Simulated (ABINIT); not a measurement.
# K2Te (Fm-3m): Bethe-Salpeter spectra with ABINIT, part 2 of 2

Aim: the absorption spectrum of K2Te (Fm-3m) with electron-hole interaction, and what each part of the kernel does.

ABINIT 10.8.3; LDA and many-body steps on it, plane waves. Known limits of the many-body steps: not at the basis limit; exchange with frozen shells missing; no spin-orbit coupling; coarse k mesh; bindings not settled in the k mesh.

So far. Step 7 (Beyond Tamm-Dancoff): The lowest state lies at 2.890 eV, 0.659 eV under the direct gap. Step 9 (Empty states on the mesh, 4×4×4 mesh, 32 bands): On this mesh the gap is 2.065 eV.

The database entry behind the starting cell differs from later determinations by our own check (0.1 to 0.3 % short, probably kX units), so it need not match the best structure at ambient conditions.

**10. Denser, shifted k mesh (4×4×4) (continued)**

The ε₂ has structure finer than the step of the table below, so its rows give means over 0.25 eV, whole bins alone (the curve runs from 0 to 10 eV). Peaks (eV: height): BSE 3.300: 2.06, 4.200: 3.93, 4.900: 3.75, 5.500: 4.96, 9.000: 3.70; no electron-hole interaction 5.300: 4.99, 6.000: 6.34; Kohn-Sham, no shift 3.800: 5.06, 4.500: 6.25.

Mean over the three Cartesian directions of q; broadening 0.15 eV; transition window only. Limits: finite bands, cutoff and mesh; exchange with frozen shells missing; no spin-orbit coupling; exciton not shown settled in the k mesh. ε₂ against photon energy; means over each step:

| photon energy (eV) | BSE | no electron-hole interaction | Kohn-Sham, no shift |
| --- | --- | --- | --- |
| 0.25 | 0.00636 | 0.00474 | 0.0140 |
| 0.50 | 0.0130 | 0.00965 | 0.0292 |
| 0.75 | 0.0201 | 0.0148 | 0.0468 |
| 1.00 | 0.0282 | 0.0205 | 0.0694 |
| 1.25 | 0.0376 | 0.0268 | 0.102 |
| 1.50 | 0.0492 | 0.0340 | 0.158 |
| 1.75 | 0.0640 | 0.0427 | 0.296 |
| 2.00 | 0.0845 | 0.0535 | 0.808 |
| 2.25 | 0.115 | 0.0673 | 0.995 |
| 2.50 | 0.167 | 0.0863 | 0.886 |
| 2.75 | 0.278 | 0.115 | 1.77 |
| 3.00 | 0.663 | 0.165 | 2.87 |
| 3.25 | 1.66 | 0.284 | 3.68 |
| 3.50 | 1.33 | 0.738 | 3.79 |
| 3.75 | 2.03 | 1.05 | 4.68 |
| 4.00 | 3.50 | 0.853 | 4.37 |
| 4.25 | 3.69 | 1.66 | 4.89 |
| 4.50 | 2.98 | 2.75 | 5.91 |
| 4.75 | 3.19 | 3.63 | 5.10 |
| 5.00 | 3.44 | 3.77 | 5.29 |
| 5.25 | 3.38 | 4.59 | 4.75 |
| 5.50 | 4.70 | 4.45 | 3.93 |
| 5.75 | 4.14 | 4.71 | 2.68 |
| 6.00 | 3.76 | 5.94 | 2.18 |
| 6.25 | 3.55 | 5.13 | 2.36 |
| 6.50 | 3.29 | 5.30 | 2.52 |
| 6.75 | 2.91 | 4.83 | 2.22 |
| 7.00 | 2.13 | 4.05 | 2.22 |
| 7.25 | 2.23 | 2.81 | 2.07 |
| 7.50 | 2.67 | 2.19 | 1.76 |
| 7.75 | 2.78 | 2.32 | 1.89 |
| 8.00 | 2.79 | 2.54 | 1.24 |
| 8.25 | 2.82 | 2.26 | 0.520 |
| 8.50 | 2.60 | 2.21 | 0.255 |
| 8.75 | 3.06 | 2.12 | 0.158 |
| 9.00 | 3.39 | 1.76 | 0.110 |
| 9.25 | 1.80 | 1.90 | 0.0840 |
| 9.50 | 0.724 | 1.35 | 0.0676 |
| 9.75 | 0.363 | 0.578 | 0.0560 |

**11. Empty states on the mesh, 4×4×4 mesh, 32 bands**

This step: DFT, LDA, plane waves, norm-conserving pseudopotentials.

File run.abi:

```
acell 3*1.0 Angstrom
rprim 
  -0.000000000000 4.076000000000 4.076000000000
  4.076000000000 -0.000000000000 4.076000000000
  4.076000000000 4.076000000000 -0.000000000000
ntypat 2
znucl 19 52
natom 3
typat 1 1 2
xred 
  0.250000000000 0.250000000000 0.250000000000
  0.750000000000 0.750000000000 0.750000000000
  0.000000000000 0.000000000000 0.000000000000
pp_dirpath "pseudos"
pseudos "K.upf, Te.upf"
ecut 34
ngkpt 4 4 4
nshiftk 1
shiftk 0.11 0.21 0.31
kptopt 3
chksymbreak 0
iscf -2
irdden 1
istwfk *1
nband 32
nbdbuf 4
tolwfr 1e-09
nstep 60
prtvol 0
indata_prefix "in"
outdata_prefix "out"
tmpdata_prefix "tmp"
```

On the command line:

```console
$ OMP_NUM_THREADS=1 mpirun -n 4 abinit run.abi > log
```

Elapsed: 1.8 min, on 4 MPI ranks of Intel Xeon 6975P-C (Granite Rapids), shared host; peak memory 0.62 GiB.

Numbers from this step:

```
gap                                                           : 2.065 eV
k of the valence top                                          : -0.4725, 0.0525, 0.0775
k of the conduction bottom                                    : 0.0275, 0.0525, 0.0775
least direct gap                                              : 2.121 eV
k points computed                                             : 64
lowest point of the top converged band, above the valence top : 8.409 eV
```

On this mesh the gap is 2.065 eV.

**12. Denser, shifted k mesh (4×4×4)**

This step: Bethe-Salpeter equation on LDA with a scissors shift, plane waves, norm-conserving pseudopotentials.

Edit run.abi of step 11 so:

```diff
@@ -21,10 +21,23 @@
 chksymbreak 0
-iscf -2
+istwfk *1
+occopt 1
+irdwfk 1
+optdriver 99
+bs_calctype 1
+mbpt_sciss 1.529 eV
+bs_loband 15
+nband 26
+bs_exchange_term 1
+bs_coulomb_term 21
+bs_coupling 0
+bs_algorithm 2
+bs_freq_mesh 0 10 0.1 eV
+zcut 0.15 eV
+ecuteps 3
+ecutwfn 17
+inclvkb 2
+mdf_epsinf 5.16
 irdden 1
-istwfk *1
-nband 32
-nbdbuf 4
-tolwfr 1e-09
-nstep 60
-prtvol 0
+bs_haydock_niter 300
+bs_haydock_tol -0.02 0
 indata_prefix "in"
```

It took 2.2 min on 4 MPI ranks; peak memory 2.1 GiB; 8.6 min of CPU time.

Numbers from this step:

- direct gap of the transition levels: 3.649 eV
- transitions in the window: 1728
- Coulomb term of one mesh cell: 0.3856 eV

**13. Two recursion steps**

Edit run.abi of step 12 so:

```diff
@@ -16,6 +16,6 @@
 ecut 34
-ngkpt 4 4 4
+ngkpt 2 2 2
 nshiftk 1
-shiftk 0.11 0.21 0.31
-kptopt 3
+shiftk 0 0 0
+kptopt 1
 chksymbreak 0
@@ -28,16 +28,14 @@
 bs_loband 15
-nband 26
+nband 19
 bs_exchange_term 1
-bs_coulomb_term 21
+bs_coulomb_term 11
 bs_coupling 0
 bs_algorithm 2
-bs_freq_mesh 0 10 0.1 eV
+bs_freq_mesh 0 7 0.05 eV
 zcut 0.15 eV
-ecuteps 3
+ecuteps 3.6
 ecutwfn 17
 inclvkb 2
-mdf_epsinf 5.16
-irdden 1
-bs_haydock_niter 300
-bs_haydock_tol -0.02 0
+irdscr 1
+bs_haydock_niter 2
 indata_prefix "in"
```

The job ended after 2.9 s (4 MPI ranks; peak memory 0.13 GiB).

The run ended normally, though the input holds a fault or crude settings.

The fault put into this input: two recursion steps.

**14. The runs together**

Times are wall times on 4 MPI ranks of Intel Xeon 6975P-C (Granite Rapids), shared host, good to a factor of about two.

```csv
run,mesh,transitions,broadening (eV),direct gap (eV),lowest state (eV),binding (eV),mesh cell's term (eV),tallest peak (eV),height,time
excitons,2×2×2,216,0.15,3.549,2.878,0.670,0.771,2.90,18.2,6 s
triplet (no exchange term),2×2×2,96,0.15,3.549,2.802,0.747,0.771,-,-,4.1 s
beyond Tamm-Dancoff,2×2×2,96,0.15,3.549,2.890,0.659,0.771,2.90,17.3,4.4 s
model screening,2×2×2,216,0.15,3.549,-,-,0.771,2.90,14.2,7.7 s
"denser, shifted k mesh (4×4×4)",4×4×4,1728,0.15,3.649,-,-,0.386,5.50,4.96,2.1 min
"denser, shifted k mesh (4×4×4)",4×4×4,1728,0.15,3.649,-,-,0.386,5.50,4.96,2.2 min
```

**15. Outcome**

| Item | Value |
| --- | --- |
| excitons | lowest state 2.878 eV (not settled in the k mesh) |
| triplet (no exchange term) | lowest state 2.802 eV (not settled in the k mesh) |
| beyond Tamm-Dancoff | lowest state 2.890 eV (not settled in the k mesh) |
| model screening | tallest peak 2.9 eV |
| denser, shifted k mesh (4×4×4) | tallest peak 5.5 eV |
| denser, shifted k mesh (4×4×4) | tallest peak 5.5 eV |

What this shows: On the 2×2×2 mesh the lowest exciton lies at 2.878 eV, 0.670 eV below the direct gap; one cell of the mesh carries a screened Coulomb term of 0.77 eV, so this binding is not shown settled. Triplet (no exchange term), against «excitons (2×2×2)»: the lowest state moves by −0.077 eV (keys changed: nband, bs_exchange_term and bs_freq_mesh). Triplets are dark. Beyond Tamm-Dancoff, against «excitons (2×2×2)»: the lowest state moves by +0.012 eV (keys changed: nband, bs_coupling and bs_freq_mesh). Model screening, against «excitons (2×2×2)»: the tallest peak stays (keys changed: bs_coulomb_term, bs_algorithm, irdscr, mdf_epsinf, irdden, bs_haydock_niter and bs_haydock_tol). Denser, shifted k mesh (4×4×4), against «model screening (2×2×2)»: the tallest peak goes from 2.90 eV to 5.50 eV (keys changed: ngkpt, shiftk, kptopt and ecuteps). Denser, shifted k mesh (4×4×4), against «denser, shifted k mesh (4×4×4)»: the tallest peak stays. For «beyond Tamm-Dancoff» the program prints the energy to 0.01 eV alone, so further digits and smaller shifts mean nothing. A rigid shift treats all transitions alike. In the G0W0 table the openings from the upper filled bands to the empty bands at the same k run from +1.42 to +2.29 eV (median +1.75), where the shift is +1.53 eV, so peaks stand off by such differences. Lines within a few meV of each other can be one level split by numerical noise, or distinct levels. Screening is static and electronic alone, and only transitions inside the band window count. The 2×2×2 mesh is coarse for this cell, which bears on the long-range parts of exchange and screening. The norm-conserving file of at least one element keeps a d shell over frozen s and p shells of the same row. Exchange with those shells is missing from the self-energy, an error of 0.3 to 0.9 eV in cases checked, whose sign depends on which edge lies on those atoms. The many-body steps are scalar-relativistic: spin-orbit coupling is not in them.

[Paths, hosts, dates, memory and timing lines, banners, echoed tables and standing remarks are left out of the program output.]

[Logs are printed without paths, hosts, clocks, repeated set-up lines and the standing remarks that a program may print on its own settings, such as how far it seeks lower states.]

[Runs of the session that timed out or met a known fault of the program may be left out.]

[Hosts, paths, dates, database ids (printed as entryN), source tags and the programs' standing remarks are cut or masked in the printed files.]

[G0W0 gaps are taken among the corrected bands and points alone; a level outside them can change the order at an edge.]

[Where the unnamed code stands beside ABINIT at settings called matched, ABINIT's density can come from a denser mesh and the files from another edition; pairs whose starting gaps differed by over 0.03 eV were left out, so agreement reads better than it is.]
